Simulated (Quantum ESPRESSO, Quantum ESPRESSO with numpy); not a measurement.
# KI: polar coupling, polarons and model mobilities

Wanted: Fröhlich constants, polaron energies and a first estimate of mobilities in KI.

Calculated with Quantum ESPRESSO 7.5; DFT LDA, scalar-relativistic, plane waves, PseudoDojo norm-conserving pseudopotentials.

Most raw output is cut from this account.

## 1. Set-up

It takes space group Fm-3m (No. 225, cubic). Conventional cell: a = 7.066 Å, b = 7.066 Å, c = 7.066 Å, α = 90.00°, β = 90.00°, γ = 90.00°. K has 6 I at 3.53 Å nearest. Nearest to I lie 6 K at 3.53 Å. Farther neighbours and most contacts between anions are not listed.

## 2. Ground state

The self-consistent density of the unstrained cell, on which its band runs build.

Input file scf.in:

```
&CONTROL
  calculation = 'scf'
  prefix      = 'x'
  outdir      = './tmp'
  pseudo_dir  = './pseudo'
  tprnfor     = .true.
  tstress     = .true.
/
&SYSTEM
  ibrav       = 0
  nat         = 2
  ntyp        = 2
  ecutwfc     = 72.0
  occupations = 'fixed'
  nbnd        = 10
/
&ELECTRONS
  conv_thr         = 1.0d-12
  mixing_beta      = 0.7
  electron_maxstep = 100
/
ATOMIC_SPECIES
 K      39.0983  K.upf
 I     126.9045  I.upf
CELL_PARAMETERS angstrom
     0.000000000    3.532775000    3.532775000
     3.532775000    0.000000000    3.532775000
     3.532775000    3.532775000    0.000000000
ATOMIC_POSITIONS crystal
 K      0.000000000   0.000000000   0.000000000
 I      0.500000000   0.500000000   0.500000000
K_POINTS automatic
 6 6 6 0 0 0
```

Run with:

```console
OMP_NUM_THREADS=1 mpirun -n 8 pw.x -nk 8 -in scf.in > scf.out
```

Wall time 4.1 s (8 MPI ranks of Intel Xeon 6975P-C (Granite Rapids), shared host); peak memory 0.09 GiB.

This step gave:

```yaml
free_energy: -1171.2806 eV
energy_per_atom: -585.6403 eV
volume_per_atom: 44.09 Å³
pressure: -1.319 GPa
gap_on_the_ground_state_mesh: 3.603 eV
```

At this level the gap is 3.60 eV on the k-mesh of the self-consistent run, which can miss the band edges.

## 3. Effective masses

Central differences along 13 directions give the curvature at each extremum. Two step lengths are used, which the caption names.

Input file bands.in:

```
&CONTROL
  verbosity = 'high'
  calculation = 'bands'
  prefix      = 'x'
  outdir      = './tmp'
  pseudo_dir  = './pseudo'
/
&SYSTEM
  nbnd = 16
  ibrav       = 0
  nat         = 2
  ntyp        = 2
  ecutwfc     = 72.0
  occupations = 'fixed'
/
&ELECTRONS
  diago_full_acc = .true.
  diago_thr_init = 1.0d-9
  conv_thr         = 1.0d-12
  mixing_beta      = 0.7
  electron_maxstep = 100
/
ATOMIC_SPECIES
 K      39.0983  K.upf
 I     126.9045  I.upf
CELL_PARAMETERS angstrom
     0.000000000    3.532775000    3.532775000
     3.532775000    0.000000000    3.532775000
     3.532775000    3.532775000    0.000000000
ATOMIC_POSITIONS crystal
 K      0.000000000   0.000000000   0.000000000
 I      0.500000000   0.500000000   0.500000000
K_POINTS crystal
 106
   0.000000000  0.000000000  0.000000000 1
   0.000000000  0.004498069  0.004498069 1
   0.004498069  0.000000000  0.004498069 1
   0.004498069  0.004498069  0.000000000 1
   0.003180615  0.003180615  0.006361230 1
  -0.003180615  0.003180615  0.000000000 1
   0.003180615  0.006361230  0.003180615 1
  -0.003180615  0.000000000  0.003180615 1
      [... 98 more points cut here ...]
```

Run with:

```console
OMP_NUM_THREADS=1 mpirun -n 8 pw.x -nk 8 -in bands.in > bands.out
```

Elapsed: 16 s, on 8 MPI ranks; peak memory 0.08 GiB; 2.1 min of CPU time.

This step gave:

* gap: 3.603 eV
* least direct gap at the extrema: 3.603 eV

Principal masses from central differences at 0.008 and 0.03 1/Å; none where several bands meet, where no mass tensor could be fitted or where the gap at the point is too small for a parabola; 0.04 and 0.08 1/Å away from Γ, extrapolated to zero step, since the plane-wave count jumps with k. Band extrema:

```
      band  point  k1  k2  k3  valleys in the zone  degeneracy  E - E_VBM (eV)  direct gap there (eV)  m1 (m_e)  m2 (m_e)  m3 (m_e)  DOS mass of one valley (m_e)  conductivity mass (m_e)  non-parabolicity (1/eV)
conduction      Γ   0   0   0                    1           1           3.603                  3.603     0.312     0.312     0.312                         0.312                    0.312                        -
   valence      Γ   0   0   0                    1           3               0                  3.603         -         -         -                             -                        -                        -
```

The refined gap is 3.603 eV, within a few meV of the value on the ground-state mesh. The valence top is threefold here, which spin–orbit coupling would split.

## 4. Deformation potentials

Levels of different cells share no zero. Differences between bands need none; single edges are taken against the potential at the nuclei and a deep semicore band.

This step: DFT LDA, scalar-relativistic, plane waves, PseudoDojo norm-conserving pseudopotentials (Quantum ESPRESSO with numpy post-processing).

This step gave:

- bulk modulus: 9 GPa
- conduction volume potential: -0.565 eV, from the deepest semicore band
- valence volume potential: 1.683 eV, from the deepest semicore band
- C11: 22.3 GPa
- C12: 2.4 GPa
- C44: 4.1 GPa
- shear deformation potential b: -0.061 eV (Bir-Pikus, valence band at Γ)
- shear deformation potential d: -1.497 eV (Bir-Pikus, valence band at Γ)
- effective acoustic potentials: 0.57, 2.43 eV, electrons and holes, as the scattering model takes them: the volume part, with a shear part where a uniaxial potential or b and d were obtained; below cubic symmetry the r.m.s. over the strain directions that were run, each counted once
- volume deformation potential of the gap: -2.248 eV, dE_gap/dlnV
- pressure coefficient of the gap: 248.4 meV/GPa

Central differences at +-0.01; hydro per unit volume strain; trig: xy = yz = xz; mean over a degenerate set; potential at the nuclei: smooth potential under a Gaussian of 0.2 Å, mean over atoms; neither reference gives absolute potentials. Deformation, by row:

```
strain        band  point  kx (Å⁻¹)  ky (Å⁻¹)  kz (Å⁻¹)  dE/d(strain), from the electrostatic potential at the nuclei (eV)  the same from the deepest semicore band (eV)  lowest branch less the mean (eV)  highest branch less the mean (eV)
 hydro  conduction      Γ         0         0         0                                                             -1.591                                        -0.565                                 -                                  -
 hydro     valence      Γ         0         0         0                                                              0.657                                         1.683                                 0                                  0
    zz  conduction      Γ         0         0         0                                                             -1.584                                        -0.562                                 -                                  -
    zz     valence      Γ         0         0         0                                                              0.659                                         1.681                            -0.122                              0.061
  trig  conduction      Γ         0         0         0                                                             -0.019                                        -0.012                                 -                                  -
  trig     valence      Γ         0         0         0                                                              0.003                                          0.01                            -5.186                              2.593
```

One per cent more volume, by uniform scaling, moves the gap of 3.60 eV by -22 meV.

## 5. Linear response at Γ

Polar scattering is set by the two dielectric constants and the longitudinal optical modes, which linear response at the zone centre gives.

This step: DFT LDA, scalar-relativistic, plane waves, PseudoDojo norm-conserving pseudopotentials (Quantum ESPRESSO 7.5).

Input file ph.in:

```
phonons
&INPUTPH
  prefix = 'x'
  outdir = './tmp'
  fildyn = 'g.dyn'
  tr2_ph = 1.0d-16
  epsil  = .true.
/
0.000000000 0.000000000 0.000000000
```

scf.in is that of step 2.

Run with:

```console
OMP_NUM_THREADS=1 mpirun -n 8 ph.x -nk 8 -in ph.in > ph.out
```

Elapsed: 41 s, on 8 MPI ranks; peak memory 0.25 GiB.

This step gave:

```
Γ frequencies : 3.59, 3.59, 3.59, 87.46, 87.46, 87.46 cm⁻¹ (negative: imaginary), no sum rule, no LO-TO term
Γ symmetry    : T_1u G_15 G_4- I, T_1u G_15 G_4- I, T_1u G_15 G_4- I, T_1u G_15 G_4- I, T_1u G_15 G_4- I, T_1u G_15 G_4- I
```

ε∞:

```
2.96 0.00 0.00
0.00 2.96 0.00
0.00 0.00 2.96
```

Born charge (rows field, columns displacement), before the sum rule (e), principal values of the symmetric part by kind of site:

```
atom  atoms with these values    low  middle   high   mean
  K1                        1   1.14    1.14   1.14   1.14
  I2                        1  -1.15   -1.15  -1.15  -1.15
```

In full for I2:

```
-1.15  0.00  0.00
 0.00 -1.15  0.00
 0.00  0.00 -1.15
```

Normalised displacements of the dynamical-matrix file; no sum rule. The modes at Γ (shares of kinetic energy by element, %):

```
mode  frequency (cm⁻¹)          symmetry  K %  I %
   1               3.6  T_1u G_15 G_4- I   23   77
   2               3.6  T_1u G_15 G_4- I   23   77
   3               3.6  T_1u G_15 G_4- I   23   77
   4              87.5  T_1u G_15 G_4- I   77   23
   5              87.5  T_1u G_15 G_4- I   77   23
   6              87.5  T_1u G_15 G_4- I   77   23
```

Displacements in mode 4 (87.5 cm⁻¹), the largest set to 1:
```
K1  -1.00  0.00  0.95
I2   0.31  0.00 -0.29
```

The ε∞ is isotropic, 2.96. Mean Born charge (rows field, columns displacement), before the sum rule: K1 1.14, I2 -1.15 e.

## 6. dynmat.x

The dynamical matrix is diagonalised with the sum rule, and the modes' dipoles give the ionic part of the static constant.

Input file dynmat.in:

```
&INPUT
  fildyn = 'g.dyn'
  asr    = 'simple'
  fileig = 'dynmat.eig'
  lperm  = .true.
/
```

Run with:

```console
dynmat.x -in dynmat.in > dynmat.out
```

Elapsed: 0.71 s, on 1 thread; peak memory 0.25 GiB.

Numbers from this step:

```yaml
frequencies: 0, 0, 0, 87.34, 87.34, 87.34 cm⁻¹
```

Unit eigenvectors of the mass-weighted matrix after the sum rule; no LO-TO term. The modes at Γ (shares of kinetic energy by element, %):

```
mode  frequency (cm⁻¹)          symmetry  K %  I %
   1               0.0  T_1u G_15 G_4- I   24   76
   2               0.0  T_1u G_15 G_4- I   24   76
   3               0.0  T_1u G_15 G_4- I   24   76
   4              87.3  T_1u G_15 G_4- I   76   24
   5              87.3  T_1u G_15 G_4- I   76   24
   6              87.3  T_1u G_15 G_4- I   76   24
```

Each mode apart, no LO-TO term. Infrared lines, with heights relative to the strongest:

```
position (cm⁻¹)  lines merged             label  IR intensity, relative
             87             3  T_1u G_15 G_4- I                     100
```

ε₀ (ions relaxed, fixed cell):

```
6.16 0.00 0.00
0.00 6.16 0.00
0.00 0.00 6.16
```

The highest mode in this list at Γ, 87.3 cm⁻¹, is mostly motion of K (76 % of the kinetic energy). The strongest infrared line lies at 87 cm⁻¹ (T_1u G_15 G_4- I).

## 7. Zone-centre modes with the field of longitudinal waves

Input file dynmat.in:

```
&INPUT
  fildyn = 'g.dyn'
  asr    = 'simple'
  fileig = 'dynmat.eig'
  q(1)   = 1.0
  q(2)   = 0.0
  q(3)   = 0.0
/
```

Run with:

```console
dynmat.x -in dynmat.in > dynmat.out
```

The job ended after 0.65 s (1 thread; peak memory 0.25 GiB).

Numbers from this step:

```
frequencies : 0, 0, 0, 87.34, 87.34, 126.1 cm⁻¹
```

## 8. Models fed with these numbers

The masses and dielectric data now enter closed formulas: Feynman's polaron for polar coupling, and, with the potentials and the stiffness, relaxation times for acoustic, polar and impurity scattering.

This step: DFT LDA, scalar-relativistic, plane waves, PseudoDojo norm-conserving pseudopotentials (Quantum ESPRESSO with numpy post-processing).

Numbers from this step:

* electron hydrogenic level: 112 meV, effective-mass donor or acceptor, conductivity mass and static constant
* electron bohr radius: 10.5 Å

Parabolic valleys; elastic rates added, polar scattering with in-scattering (Rode's ladder). Electrons at 300 K, model:

```
n = N_ionised (cm^-3)  mobility (cm²/Vs)  |S| (uV/K)  conductivity (S/cm)  power factor (uW/cm K²)
              1.00e15               49.3         958               0.0079                  0.00725
              1.00e16                 49         761               0.0785                   0.0454
              1.00e17               47.5         566                0.761                    0.244
              1.00e18               44.2         374                 7.08                    0.993
              1.00e19                 44         187                 70.4                     2.48
              1.00e20               47.3          57                  758                      2.5
```

Isotropic Froehlich model, one effective LO mode; binding, v, w, mass and radius near 0 K, while the mobility takes v and w at 300 K. Polarons, by row:

```
 carrier  Froehlich alpha  alpha hw (meV)  Feynman binding energy (meV)     v     w  model mass v²/w² (band masses)  radius (Å)  Hellwarth mobility at 300 K (cm²/Vs)
electron              2.9            45.3                          47.5  3.36  2.52                            1.78        39.9                                  30.1
    hole             7.36             115                           136  6.49  1.48                            19.1        7.69                                 0.613
```

300 K, model. Table of mobility, electron, mobility by carriers:

```
carriers (cm^-3)  mobility, electron, mobility (cm²/Vs)
          1.0e15                                   49.3
          1.0e16                                     49
          1.0e17                                   47.5
          1.0e18                                   44.2
          1.0e19                                     44
          1.0e20                                   47.3
```

Models at n = N_ionised = 1e16 cm^-3; no intervalley or optical deformation scattering. The electron mobility by temperature; values in cm²/Vs:

```
temperature (K)  Hellwarth polaron  acoustic  polar optical  impurity  total
            100               67.7     3.2e5            197      4850    171
            150               45.1     1.8e5           95.5      7570   90.8
            200               37.1     1.1e5           68.2     10500   66.6
            300               30.1     62000           49.4     17000     49
            400               26.5     40300           41.5     24200   41.3
            500               24.2     28800           36.8     31800   36.7
            700               21.2     17400           31.1     48600   30.9
```

Models at n = N_ionised = 1e16 cm^-3; no intervalley or optical deformation scattering. The hole mobility, Hellwarth polaron by temperature:

```
temperature (K)  hole mobility, Hellwarth polaron (cm²/Vs)
            100                                      0.993
            150                                      0.655
            200                                      0.604
            300                                      0.613
            400                                       0.63
            500                                      0.638
            700                                      0.638
```

Formulas: α = (e²/4πε₀ħ)(1/ε∞ − 1/ε₀)√(m/2ħω) with the density-of-states mass of one valley; Feynman's variational v and w at temperature (Ōsaka), with Hellwarth's mobility on the conductivity mass; acoustic rate ∝ D² kT g(E)/C; Brooks–Herring impurities; elastic rates added at each energy, and the polar term solved with its in-scattering on Rode's ladder of energies E ± ħω; hydrogenic level 13.6 eV · m/ε₀² on the conductivity mass.

The models took:

| Item | Value |
| --- | --- |
| masses from | DFT LDA, scalar-relativistic, plane waves, PseudoDojo norm-conserving pseudopotentials  |
| coupling from | DFT LDA, scalar-relativistic, plane waves, PseudoDojo norm-conserving pseudopotentials  |
| ε∞ | 2.957  |
| ε static | 6.164  |
| LO energy | 15.63 meV, effective (Hellwarth-Biaggio B) |
| longitudinal modulus | 17.6 GPa |
| potential reference | deepest semicore band  |
| electron DOS mass | 0.312 m_e, one valley and band |
| electron conductivity mass | 0.312 m_e |
| electron valleys or bands | 1  |
| electron deformation potential | 0.57 eV (0.5 at least) |
| hole DOS mass | 2.01 m_e, one valley and band |
| hole conductivity mass | 2.34 m_e |
| hole valleys or bands | 3  |

## 9. Results

| Quantity | Value |
| --- | --- |
| electron polaron | α = 2.9, binding 47.5 meV, Hellwarth mobility (polar modes) 30.1 cm²/Vs at 300 K |
| hole polaron | α = 7.36, binding 136 meV, Hellwarth mobility (polar modes) 0.613 cm²/Vs at 300 K |
| electron mobility, model, 300 K, 1e17 cm⁻³ | 47.5 cm²/Vs |
| electron hydrogenic level | 112 meV, effective-mass donor or acceptor, conductivity mass and static constant |
| electron bohr radius | 10.5 Å |

**Reading.** The electron couples with intermediate strength, and forms a large polaron of raised mass. The hole couples strongly (α over 6): the continuum model fails near the lattice spacing, and a small polaron is likely. No relaxation-time mobility is given for the hole: its polar coupling is too strong for a scattering picture. The continuum model cannot tell whether a carrier traps itself on a few atoms, as holes do in many halides and oxides. Two models stand side by side: the polaron model dresses the carrier and counts polar modes alone, while the relaxation-time model keeps the bare mass and adds acoustic and impurity scattering, so their mobilities need not agree. Hellwarth's formula also reads low where kT is well under the phonon energy, by about 3kT/2ħω. For electrons at 300 K and 1e16 cm⁻³ the polar optical scattering limits the model's mobility. These are closed-form models on parabolic, isotropic bands, good for trends. They leave out intervalley, optical deformation and piezoelectric scattering, so where polar coupling is weak the mobilities can be several times too high, for holes up to ten times. Semilocal functionals usually give gaps that are too small, and light masses that are too light along with them. Spin–orbit coupling is left out, which can shift and split bands of the heavier elements.

[Launcher and loader lines and one remark on files are left out of these logs.]

[Logs are printed without paths, hosts, clocks, repeated set-up lines and the standing remarks that a program may print on its own settings, such as how far it seeks lower states.]

[Hosts, paths, dates, database ids (printed as entryN), source tags and the programs' standing remarks are cut or masked in the printed files.]
